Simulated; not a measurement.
# CaO (Lime, Fm-3m) under biaxial strain in the (001) plane

Aim: how do the optical modes of CaO (Lime, Fm-3m) shift and split under this strain?

Calculated with an electronic-structure code; DFT LDA, scalar-relativistic, plane waves, PAW; PAW set soft_1.

### 1. Set-up

The structure is cubic, space group Fm-3m (No. 225). Conventional cell: a = 4.813 Å, b = 4.813 Å, c = 4.813 Å, α = 90.00°, β = 90.00°, γ = 90.00°. Nearest to O lie 6 Ca at 2.41 Å. Nearest to Ca lie 6 O at 2.41 Å. Farther neighbours and most contacts between anions are not listed.

### 2. Relaxation

Harmonic phonons are second derivatives at a point where the forces vanish, and they are wanted at zero stress, so atoms and cell are relaxed first.

Contents of input.yaml:

```yaml
crystal:
  lattice:
    - [0.0, 2.4065, 2.4065]
    - [2.4065, 0.0, 2.4065]
    - [2.4065, 2.4065, 0.0]
  atoms:
    - { symbol: O, position: [0.5, 0.5, 0.5] }
    - { symbol: Ca, position: [0.0, 0.0, 0.0] }
kpoints:
  mp_grid: { grid: [8, 8, 8] }
hamiltonian:
  xc: lda
  pseudopotentials: { kind: paw, paw: { folder: soft_1 }, xc_functional: pbe }
scf:
  occupations: { method: gaussian, width: 0.02 }
output:
  forces: true
  stress: true
  eigenvalues: true
relax:
  adjacent_minimum: "off"
  f_tol: 0.005
  max_steps: 80
  cell: { stress_tol: 0.05 }
```

Started as:

```sh
$ dft run input.yaml --threads 4 --pin off --max-ram 10240MiB --backend cpu --events-out ev --progress --plain --runs-dir out
```

Numbers of over 12 decimals in the logs are rounded to 6 here.

Log:

```text
Engine: dft, x86_64-unknown-linux-gnu
Pseudopotentials: kind: paw
Pseudopotential: O, paw, valence charge 6, recommended cutoff 420 eV (normal), soft_1/O.paw
Pseudopotential: Ca, paw, valence charge 10, recommended cutoff 420 eV (normal), soft_1/Ca.paw
Functional definition: SPW92
  exchange = slater_x
  correlation = pw_c
Crystal: 2 atoms, lattice volume = 27.873 Å³
Basis set: ecut = 420 eV, 537 PW (Γ)
Bands: 12, of which v1, the nominal top of the filled ones, is band 8 counted from 1 (7 counted from 0)
Symmetry: 48 space group operations
Space group: Fm-3m (ITA 225), of the structure as read, at distance tolerance 3.0e-5 Å
k-points: 29 of 512
Non-local potential: O, projectors of the file, l = 0: 2, l = 1: 2, l = 2: 1
Non-local potential: Ca, projectors of the file, l = 0: 3, l = 1: 2, l = 2: 2
PAW form: soft (Blöchl's): semilocal exchange-correlation on the pseudo side does not see the compensation charge
PAW frozen core: O, regenerated for the run's functional, and the local potential with it (the file was generated under x = pbe(κ = 0.804, μ = 0.219515), c = pbe(β = 0.066725))
PAW frozen core: Ca, regenerated for the run's functional, and the local potential with it (the file was generated under x = pbe(κ = 0.804, μ = 0.219515), c = pbe(β = 0.066725))
PAW one-centre angular grid: O, 110 points (default); XC on 64 Gauss nodes
PAW one-centre angular grid: Ca, 110 points (default); XC on 64 Gauss nodes
Initial density: superposition of atomic densities (chi_scale 0.1, normalization cell, long waves kept (reshape's long-wave potential 0.00 eV rms))
Initial wavefunctions: pseudopotential atomic-orbital guess
Functional: x = slater, c = lda
SCF iter   1: F=—  HF=-2332.394860 eV  |F-HF|=—  |Δ(HF+E_count)|=         —  Δρ=1.15e-1  dr2=3.36e0  ethr=3.10e-3  ⟨swp⟩=7.2  Hψ=2448  notcnv=0
preconditioner: auto → none  [insulator: Δε(μ)=1.763 eV  Ē_g=17.369 eV  σ=0.020 eV  W_gap=1.00  n_scr=8 (ndim 8)  ℏωp=26.3 eV  f_vac=0.000  D(μ)=0.00/eV (n_scr^D=0)  ε∞_Penn≈3.3]
SCF iter   2: F=—  HF=-2331.595629 eV  |F-HF|=—  |Δ(HF+E_count)|=   7.99e-1  Δρ=2.03e-2  dr2=1.05e-1  ethr=3.10e-3  ⟨swp⟩=2.8  Hψ=962  notcnv=0
SCF iter   3: F=—  HF=-2331.597726 eV  |F-HF|=—  |Δ(HF+E_count)|=   2.10e-3  Δρ=9.25e-3  dr2=1.98e-2  ethr=6.59e-4  ⟨swp⟩=2.1  Hψ=466  notcnv=0
SCF iter   4: F=—  HF=-2331.603962 eV  |F-HF|=—  |Δ(HF+E_count)|=   6.24e-3  Δρ=7.47e-4  dr2=1.51e-4  ethr=1.24e-4  ⟨swp⟩=2.6  Hψ=551  notcnv=0
SCF iter   5: F=—  HF=-2331.603935 eV  |F-HF|=—  |Δ(HF+E_count)|=   2.72e-5  Δρ=1.42e-4  dr2=4.99e-6  ethr=9.42e-7  ⟨swp⟩=2.1  Hψ=666  notcnv=0
SCF iter   6: F=—  HF=-2331.603935 eV  |F-HF|=—  |Δ(HF+E_count)|=   6.08e-7  Δρ=3.46e-5  dr2=3.15e-7  ethr=3.12e-8  ⟨swp⟩=2.0  Hψ=435  notcnv=0
SCF iter   7: F=-2331.603935 eV  HF=-2331.603935 eV  |F-HF|=1.44e-8  |Δ(HF+E_count)|=   6.88e-8  Δρ=7.20e-6  dr2=1.57e-8  ethr=6.25e-10  ⟨swp⟩=4.8  Hψ=1470  notcnv=0
SCF 1 converged in 7 iterations: F = -2331.603935 eV  dr2 = 1.57e-8
  greatest PAW one-centre occupation: 0.996 electrons in one spin orbital (limit 2), on the Ca atom at site 1 (counted from 0), in its partial waves of l = 0
relax step   1: F+E_penalty+E_count = -2331.60393523 eV  Δ(F+E_penalty+E_count) = +0.000e0 eV  max|allowed force component| = 4.444e-29 eV/Å  Δτ_max = 0.0000 Å  P = -7.418 GPa  Ω = 27.873 Å³  (7 SCF iters, dr2 threshold 1.00e-7 eV, accepted)
Crystal: 2 atoms, lattice volume = 25.711 Å³
Basis set: ecut = 420 eV, 531 PW (Γ)
Initial density: handed on by an earlier stage of this run
Initial wavefunctions: those handed on with the density
iter 1 solved again at ethr=2.12e-5 eV; its pass at ethr=3.10e-3 eV (dr2=3.39e-3 eV) is discarded
SCF iter   1: F=—  HF=-2331.650133 eV  |F-HF|=—  |Δ(HF+E_count)|=         —  Δρ=4.23e-3  dr2=3.38e-3  ethr=2.12e-5  ⟨swp⟩=1.2  Hψ=2552  notcnv=0
preconditioner: auto → none  [insulator: Δε(μ)=3.435 eV  Ē_g=18.198 eV  σ=0.020 eV  W_gap=1.00  n_scr=8 (ndim 8)  ℏωp=27.4 eV  f_vac=0.000  D(μ)=0.00/eV (n_scr^D=0)  ε∞_Penn≈3.3]
SCF iter   2: F=—  HF=-2331.649264 eV  |F-HF|=—  |Δ(HF+E_count)|=   8.69e-4  Δρ=1.56e-3  dr2=5.34e-4  ethr=2.11e-5  ⟨swp⟩=2.9  Hψ=684  notcnv=0
SCF iter   3: F=—  HF=-2331.649317 eV  |F-HF|=—  |Δ(HF+E_count)|=   5.39e-5  Δρ=1.59e-3  dr2=4.87e-4  ethr=3.34e-6  ⟨swp⟩=2.7  Hψ=638  notcnv=0
SCF iter   4: F=—  HF=-2331.649233 eV  |F-HF|=—  |Δ(HF+E_count)|=   8.48e-5  Δρ=3.18e-4  dr2=1.31e-5  ethr=3.04e-6  ⟨swp⟩=2.0  Hψ=445  notcnv=0
SCF iter   5: F=—  HF=-2331.649236 eV  |F-HF|=—  |Δ(HF+E_count)|=   3.77e-6  Δρ=3.61e-5  dr2=1.25e-7  ethr=1.25e-9  ⟨swp⟩=3.0  Hψ=1382  notcnv=0
SCF iter   6: F=-2331.649236 eV  HF=-2331.649236 eV  |F-HF|=1.77e-10  |Δ(HF+E_count)|=   5.68e-8  Δρ=1.70e-6  dr2=3.43e-10  ethr=7.79e-10  ⟨swp⟩=2.4  Hψ=1101  notcnv=0
SCF 2 converged in 6 iterations: F = -2331.649236 eV  dr2 = 3.43e-10
relax step   2: F+E_penalty+E_count = -2331.64923646 eV  Δ(F+E_penalty+E_count) = -4.530e-2 eV  max|allowed force component| = 2.695e-30 eV/Å  Δτ_max = 0.0000 Å  P = +2.123 GPa  Ω = 25.711 Å³  energy of the carried Pulay correction = +5.052e-3 eV  (6 SCF iters, dr2 threshold 2.00e-7 eV, accepted)
Crystal: 2 atoms, lattice volume = 26.163 Å³
iter 1 solved again at ethr=1.43e-6 eV; its pass at ethr=3.10e-3 eV (dr2=2.29e-4 eV) is discarded
SCF iter   1: F=—  HF=-2331.650837 eV  |F-HF|=—  |Δ(HF+E_count)|=         —  Δρ=1.03e-3  dr2=2.01e-4  ethr=1.43e-6  ⟨swp⟩=1.7  Hψ=2494  notcnv=0
preconditioner: auto → none  [insulator: Δε(μ)=3.448 eV  Ē_g=18.123 eV  σ=0.020 eV  W_gap=1.00  n_scr=8 (ndim 8)  ℏωp=27.2 eV  f_vac=0.000  D(μ)=0.00/eV (n_scr^D=0)  ε∞_Penn≈3.2]
SCF iter   2: F=—  HF=-2331.650793 eV  |F-HF|=—  |Δ(HF+E_count)|=   4.44e-5  Δρ=4.22e-4  dr2=4.54e-5  ethr=1.26e-6  ⟨swp⟩=2.8  Hψ=636  notcnv=0
SCF iter   3: F=—  HF=-2331.650789 eV  |F-HF|=—  |Δ(HF+E_count)|=   3.19e-6  Δρ=4.00e-4  dr2=3.09e-5  ethr=2.84e-7  ⟨swp⟩=2.1  Hψ=458  notcnv=0
SCF iter   4: F=—  HF=-2331.650784 eV  |F-HF|=—  |Δ(HF+E_count)|=   4.98e-6  Δρ=7.62e-5  dr2=7.38e-7  ethr=1.93e-7  ⟨swp⟩=2.0  Hψ=435  notcnv=0
SCF iter   5: F=-2331.650785 eV  HF=-2331.650785 eV  |F-HF|=7.68e-10  |Δ(HF+E_count)|=   1.92e-7  Δρ=7.87e-6  dr2=5.32e-9  ethr=1.25e-9  ⟨swp⟩=5.0  Hψ=1614  notcnv=0
SCF 3 converged in 5 iterations: F = -2331.650785 eV  dr2 = 5.32e-9
relax step   3: F+E_penalty+E_count = -2331.65078455 eV  Δ(F+E_penalty+E_count) = -1.548e-3 eV  max|allowed force component| = 7.198e-30 eV/Å  Δτ_max = 0.0000 Å  P = -0.217 GPa  Ω = 26.163 Å³  energy of the carried Pulay correction = +3.964e-3 eV  (5 SCF iters, dr2 threshold 2.00e-7 eV, accepted)
[...]
relax step   4: F+E_penalty+E_count = -2331.65091616 eV  Δ(F+E_penalty+E_count) = -1.316e-4 eV  max|allowed force component| = 5.719e-30 eV/Å  Δτ_max = 0.0000 Å  P = -0.005 GPa  Ω = 26.120 Å³  energy of the carried Pulay correction = +4.066e-3 eV  (4 SCF iters, dr2 threshold 1.18e-7 eV, accepted)
[...]
relax step   5: F+E_penalty+E_count = -2331.64799576 eV  Δ(F+E_penalty+E_count) = +2.920e-3 eV  max|allowed force component| = 6.804e-30 eV/Å  Δτ_max = 0.0000 Å  P = -0.211 GPa  Ω = 26.120 Å³  stress off target by 2.11e-1 GPa  SCF on the basis re-selected at this cell (its energy is not comparable with the rows above)  (7 SCF iters)
[...]
relax step   6: F+E_penalty+E_count = -2331.64812393 eV  Δ(F+E_penalty+E_count) = -1.282e-4 eV  max|allowed force component| = 1.072e-29 eV/Å  Δτ_max = 0.0000 Å  P = +0.001 GPa  Ω = 26.078 Å³  energy of the carried Pulay correction = +1.005e-4 eV  (4 SCF iters, dr2 threshold 1.11e-7 eV, accepted)
iter 1 solved again at ethr=1.74e-6 eV; its pass at ethr=3.10e-3 eV (dr2=2.78e-4 eV) is discarded
SCF iter   1: F=—  HF=-2331.648078 eV  |F-HF|=—  |Δ(HF+E_count)|=         —  Δρ=8.52e-6  dr2=1.05e-8  ethr=1.74e-6  ⟨swp⟩=2.3  Hψ=3245  notcnv=0
eigensolver tolerance schedule: the retry pair's looser diagonalisation over-reported the residual by 26600.45 of it (diagonalisation noise at an unbounded share of the residual, at the tolerance the schedule requests for it); recorded, not acted on — ethr = c·dr2/N_el stays at c = 1.0e-1
SCF iter   2: F=—  HF=-2331.648079 eV  |F-HF|=—  |Δ(HF+E_count)|=   5.76e-7  Δρ=8.62e-6  dr2=1.68e-8  ethr=6.54e-11  ⟨swp⟩=3.0  Hψ=680  notcnv=0
SCF iter   3: F=—  HF=-2331.648079 eV  |F-HF|=—  |Δ(HF+E_count)|=   3.27e-9  Δρ=2.85e-6  dr2=9.15e-10  ethr=6.54e-11  ⟨swp⟩=2.0  Hψ=439  notcnv=0
SCF iter   4: F=—  HF=-2331.648079 eV  |F-HF|=—  |Δ(HF+E_count)|=  3.22e-10  Δρ=1.67e-6  dr2=6.28e-10  ethr=5.72e-12  ⟨swp⟩=2.0  Hψ=570  notcnv=0
SCF iter   5: F=—  HF=-2331.648079 eV  |F-HF|=—  |Δ(HF+E_count)|=  1.56e-10  Δρ=7.96e-7  dr2=1.43e-10  ethr=3.92e-12  ⟨swp⟩=1.9  Hψ=495  notcnv=0
SCF iter   6: F=-2331.648079 eV  HF=-2331.648079 eV  |F-HF|=4.55e-13  |Δ(HF+E_count)|=  4.18e-11  Δρ=7.00e-8  dr2=9.71e-13  ethr=1.00e-12  ⟨swp⟩=3.4  Hψ=1445  notcnv=0
SCF 7 converged in 6 iterations: F = -2331.648079 eV  dr2 = 9.71e-13
relax step   7: F+E_penalty+E_count = -2331.64807873 eV  Δ(F+E_penalty+E_count) = +4.520e-5 eV  max|allowed force component| = 7.067e-30 eV/Å  Δτ_max = 0.0000 Å  P = -0.003 GPa  Ω = 26.078 Å³  stress off target by 2.75e-3 GPa  SCF on the basis re-selected at this cell (its energy is not comparable with the rows above)  (6 SCF iters)
basis re-selected at this cell: Δ(F+E_penalty+E_count) = +4.520e-5 eV, ΔP = -0.004 GPa vs the last step (what re-selecting the basis moved, of the pressure what is left beyond the Pulay correction that the steps carried, after the strain that the cell walked since its last selection, with what the two solves' SCF thresholds leave and, on support functions, any second-order correction that the steps lacked; it is no m [...]
SCF converged after 6 iterations
Free energy (F): -2331.648079 eV
Harris-Foulkes:  -2331.648079 eV  (|F-HF|=4.55e-13)
Internal energy: -2331.648079 eV  (E = F + TS)
E sigma→0 (E₀):  -2331.648079 eV
Fermi energy:    9.732088 eV
--- Per-component energies (eV) ---
  E_band       = -91.442280
  E_kinetic    = 425.273868
  E_local      = -860.332087  (includes V_loc(G=0)·N_el)
  E_nonlocal   = 147.946586
  E_hartree    = 282.393565
  E_xc         = -198.969510
  E_vxc        = -251.549526  (∫ρ·V_xc dr)
  E_paw        = -974.639263  (= ΣΔE_a)
  E_vpaw       = -117.569034  (= ΣTr[D̂ρ^β])
  E_aug_tail   = 0.000787  (compensation charges beyond the density's cutoff)
  E_ewald      = -1153.702112
  E_core_change = 0.380088  (= ΣΔE_core)
  E_smearing   = -0.000000  (= −TS)
  E_closure    = -0.000000  (closes the sum)
  Σ components = -2331.648079   (vs F -2331.648079, Δ=0.00e0)
--- Forces (eV/Å), atoms counted from 1 ---
  atom   1  O      0.00000000    -0.00000000     0.00000000
  atom   2  Ca     0.00000000     0.00000000     0.00000000
  max |Σ_I F_I| component: 1.43e-29 eV/Å
--- Stress (GPa, compression-positive) ---
       -0.002748      -0.000000      -0.000000
       -0.000000      -0.002748      -0.000000
       -0.000000      -0.000000      -0.002748
  P = ⅓ Tr σ = -0.0027 GPa (-0.027 kbar)
--- Band table (eV; the first three rows and the last of 29) ---
  k-point 0: bands = [... 4 lower, -7.3202, 8.0078, 8.0078, 8.0078, 13.0990, 14.2775, 14.2775, 14.2775]
  k-point 1: bands = [... 4 lower, -7.0142, 7.4393, 7.7681, 7.7681, 13.7918, 14.2416, 14.5682, 14.5682]
  k-point 2: bands = [... 4 lower, -6.4388, 6.3622, 7.2602, 7.2602, 14.3292, 15.2787, 15.3343, 15.3343]
  k-point 28: bands = [... 4 lower, -6.5413, 6.5980, 6.9379, 6.9379, 14.3960, 14.3960, 16.8291, 17.9781]
--- Relaxed structure (5 steps of the walk, 5 accepted, 2 SCFs on fresh bases) ---
  F+E_penalty+E_count = -2331.64807873 eV   max|allowed force component| = 7.067e-30 eV/Å   (the final SCF, on the basis selected at the relaxed cell)
  cell:  # Å, volume = 26.0779 Å³
    - [0, 2.353681, 2.353681]
    - [2.353681, 0, 2.353681]
    - [2.353681, 2.353681, 0]
  atoms:
    - { symbol: O, position: [0.5, 0.5, 0.5] }
    - { symbol: Ca, position: [0, 0, 0] }
```

The job ended after 4.9 s (4 threads of Intel Xeon at 2.50GHz (Skylake/Cascade Lake), shared host; peak memory 0.31 GiB; 12 s of CPU time).

The steps of the relaxation:

```
step  energy less that of the first step (eV)  largest force component (eV/Å)  pressure (GPa)  volume (Å³)
   1                                   0.0000                          0.0000           -7.42        27.87
   2                                  -0.0453                          0.0000            2.12        25.71
   3                                  -0.0468                          0.0000           -0.22        26.16
   4                                  -0.0470                          0.0000           -0.01        26.12
  5*                                  -0.0441                          0.0000           -0.21        26.12
   6                                  -0.0442                          0.0000            0.00        26.08
  7*                                  -0.0441                          0.0000            0.00        26.08
```

Relaxation steps marked * repeat the geometry before them on a plane-wave basis chosen anew for their cell, so energy and pressure can jump there.

Forces are held to the 48 operations that the run works with; a distortion that breaks them can't arise in this run.

```csv
"conventional cell, symmetrised",before,after,change
a (Å),4.813,4.707,-2.2 %
b (Å),4.813,4.707,-2.2 %
c (Å),4.813,4.707,-2.2 %
volume (Å³/atom),13.94,13.04,-6.4 %
```

The relaxed structure:

```cif
data_structure
_symmetry_space_group_name_H-M 'P 1'
_symmetry_Int_Tables_number 1
_cell_length_a 3.3286
_cell_length_b 3.3286
_cell_length_c 3.3286
_cell_angle_alpha 60.000
_cell_angle_beta 60.000
_cell_angle_gamma 60.000
_cell_volume 26.08
loop_
_atom_site_label
_atom_site_type_symbol
_atom_site_fract_x
_atom_site_fract_y
_atom_site_fract_z
_atom_site_occupancy
O1 O 0.50000 0.50000 0.50000 1
Ca2 Ca 0.00000 0.00000 0.00000 1
```

Numbers from this step:

```yaml
pressure: -0.002748 GPa
gap_on_the_k_mesh: 3.449 eV
volume_per_atom: 13.04 Å³
```

In this step the volume went from 13.94 to 13.04 Å³/atom.

### 3. Tight relaxation

Phonons need small forces and stress, so the relaxation is finished with tight tolerances on 8×8×8 k points.

input.yaml, the sections that differ from step 2:

```yaml
crystal:
  lattice:
    - [0.0, 2.3536805521, 2.3536805521]
    - [2.3536805521, 0.0, 2.3536805521]
    - [2.3536805521, 2.3536805521, 0.0]
  atoms:
    - { symbol: O, position: [0.5, 0.5, 0.5] }
    - { symbol: Ca, position: [0.0, 0.0, 0.0] }
scf:
  occupations: { method: fixed }
relax:
  adjacent_minimum: "off"
  f_tol: 0.001
  max_steps: 60
  cell: { stress_tol: 0.01 }
# kpoints, hamiltonian, output: as in step 2
```

Log:

```text
[...]
Crystal: 2 atoms, lattice volume = 26.078 Å³
Basis set: ecut = 420 eV, 531 PW (Γ)
Bands: 12, of which v1, the nominal top of the filled ones, is band 8 counted from 1 (7 counted from 0)
Symmetry: 48 space group operations
[...]
k-points: 29 of 512
[...]
k-point 28: bands = [... 4 lower, -6.5413, 6.5980, 6.9379, 6.9379, 14.3960, 14.3960, 16.8291, 17.9781]
--- Relaxed structure (1 steps of the walk, 1 accepted, 1 SCFs on fresh bases) ---
[...]
cell:  # Å, volume = 26.0779 Å³
    - [0.0, 2.3536805521, 2.3536805521]
    - [2.3536805521, 0.0, 2.3536805521]
    - [2.3536805521, 2.3536805521, 0.0]
  atoms:
    - { symbol: O, position: [0.5, 0.5, 0.5] }
    - { symbol: Ca, position: [0.0, 0.0, 0.0] }
[key lines of the parts left out:]
SCF converged after 6 iterations
Free energy (F): -2331.648079 eV
Fermi energy:    8.007814 eV
P = ⅓ Tr σ = -0.0028 GPa (-0.028 kbar)
```

Run time: 1.5 s. Hardware: 4 threads; peak memory 0.3 GiB.

Little changed from the start: no atom moved by 0.005 Å and no cell edge by 0.1 %.

Numbers from this step:

| Quantity | Value |
| --- | --- |
| pressure | -0.002753 GPa |

The forces vanish by symmetry and the pressure is -0.003 GPa, within the tolerances set. The cell now holds 13.04 Å³/atom.

(Continued in part 2 of 3.)

[Logs are printed without paths, hosts, clocks, repeated set-up lines and the standing remarks that a program may print on its own settings, such as how far it seeks lower states.]

[Hosts, paths, dates, database ids (printed as entryN), source tags and the programs' standing remarks are cut or masked in the printed files.]
